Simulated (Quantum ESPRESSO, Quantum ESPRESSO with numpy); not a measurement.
## BeSe: |S| of holes against n = N_ionised, fitted and tested on a withheld row

The database entry behind the starting cell differs from later determinations by our own check (about 1.3 % short), so it need not match the best structure at ambient conditions.

System: BeSe, 1 Be and 1 Se in the cell, space group F-43m. Cell as run: a = 3.595, b = 3.595, c = 3.595 Å, angles 60.0, 60.0, 60.0°, 2 atoms. From the study “BeSe: polar coupling, polarons and model mobilities”.

Method: DFT LDA, scalar-relativistic, plane waves, GBRV ultrasoft pseudopotentials (Quantum ESPRESSO 7.5). Settings shared by all rows: cutoff 45 Ry, fixed occupations. The continuum model cannot tell whether a carrier traps itself on a few atoms, as holes do in many halides and oxides. Two models stand side by side: the polaron model dresses the carrier and counts polar modes alone, while the relaxation-time model keeps the bare mass and adds acoustic and impurity scattering, so their mobilities need not agree. Hellwarth's formula also reads low where kT is well under the phonon energy, by about 3kT/2ħω. These are closed-form models on parabolic, isotropic bands, good for trends.

Parabolic valleys; elastic rates added, polar scattering with in-scattering (Rode's ladder).

Computed values, one withheld:

| n = N_ionised (cm⁻³) | \|S\| of holes (μV/K) |
| --- | --- |
| 1.000e15 | ? |
| 1.000e16 | 905 |
| 1.000e17 | 717 |
| 1.000e18 | 539 |
| 1.000e19 | 355 |
| 1.000e20 | 159 |

What |S| of holes should the row at n = N_ionised = 1.000e15 cm⁻³ hold? Fit a suitable law to the other rows.

**Law.** For a non-degenerate semiconductor the Seebeck coefficient moves by (k/e) ln 10 = 198 μV/K for each decade of carriers, a straight line in log10 n. Only rows with |S| over 200 μV/K (a picked bound, near the onset of degeneracy) and past any maximum of |S| are used. In symbols, S = c0 + c1 log10 n, with |S| of holes in μV/K.

**Fit.** Least squares on 4 rows: the means are 17.5 for log10 n and 629 for the value; the sums about the means are Sxx = 5 and Sxy = -914. So c1 = Sxy/Sxx = -182.8 and c0 = 629 − c1 × 17.5 = 3828.

| n = N_ionised (cm⁻³) | log10 n | computed | fit | computed − fit |
| --- | --- | --- | --- | --- |
| 1.000e16 | 16 | 905 | 903.2 | 1.8 |
| 1.000e17 | 17 | 717 | 720.4 | -3.4 |
| 1.000e18 | 18 | 539 | 537.6 | 1.4 |
| 1.000e19 | 19 | 355 | 354.8 | 0.2 |

The slope is -183 μV/K a decade, 92 % of the non-degenerate 198.

**Prediction.** At n = N_ionised = 1.000e15 cm⁻³, log10 n = 15, so the law predicts 1086.0 μV/K. The computed value is 1100 μV/K, 14.0 above the prediction (1.3 % of it). The row lies beyond the fitted rows, so this is an extrapolation. The miss is 6.8 times the rms residual of the fit, 2.0.

So the prediction fails: the law follows the fitted rows but not this one.

Measured cost of this study's runs, whether or not they are used above (LDA, BeSe, 2 atoms, cutoff 45 Ry), on shared hosts:

| program | run | k-mesh | dense mesh | hardware | runs | wall time |
| --- | --- | --- | --- | --- | --- | --- |
| Quantum ESPRESSO's pw.x | SCF | 6×6×6 | – | 4 MPI ranks of Arm Neoverse V1 | 5 | 1.9 to 3 s each |
| Quantum ESPRESSO's pw.x | cell relaxation | 8×8×8 | – | 4 MPI ranks of Arm Neoverse V1 | 1 | 10 s |
| Quantum ESPRESSO's pw.x | SCF | 8×8×8 | – | 4 MPI ranks of Arm Neoverse V1 | 1 | 2.9 s |
| Quantum ESPRESSO's pw.x | states at fixed density | 22×22×22 | 22×22×22 | 4 MPI ranks of Arm Neoverse V1 | 1 | 32 s |
| Quantum ESPRESSO's pw.x | bands at fixed density | – | – | 4 MPI ranks of Arm Neoverse V1 | 8 | 1.2 to 9.6 s each |
| Quantum ESPRESSO's pw.x | relaxation of atoms | 6×6×6 | – | 4 MPI ranks of Arm Neoverse V1 | 2 | 7.6 to 7.7 s each |
| Quantum ESPRESSO's ph.x | phonons by linear response | 8×8×8 | – | 4 MPI ranks of Arm Neoverse V1 | 1 | 35 s |
| Quantum ESPRESSO's dynmat.x | zone-centre modes, IR and Raman | 8×8×8 | – | 1 thread of Arm Neoverse V1 | 2 | 0.45 to 0.46 s each |

Each time is that of one step. Some steps read the files of earlier runs, which need not all be listed here.

[Hosts, paths, dates, database ids (printed as entryN), source tags and the programs' standing remarks are cut or masked in the printed files.]
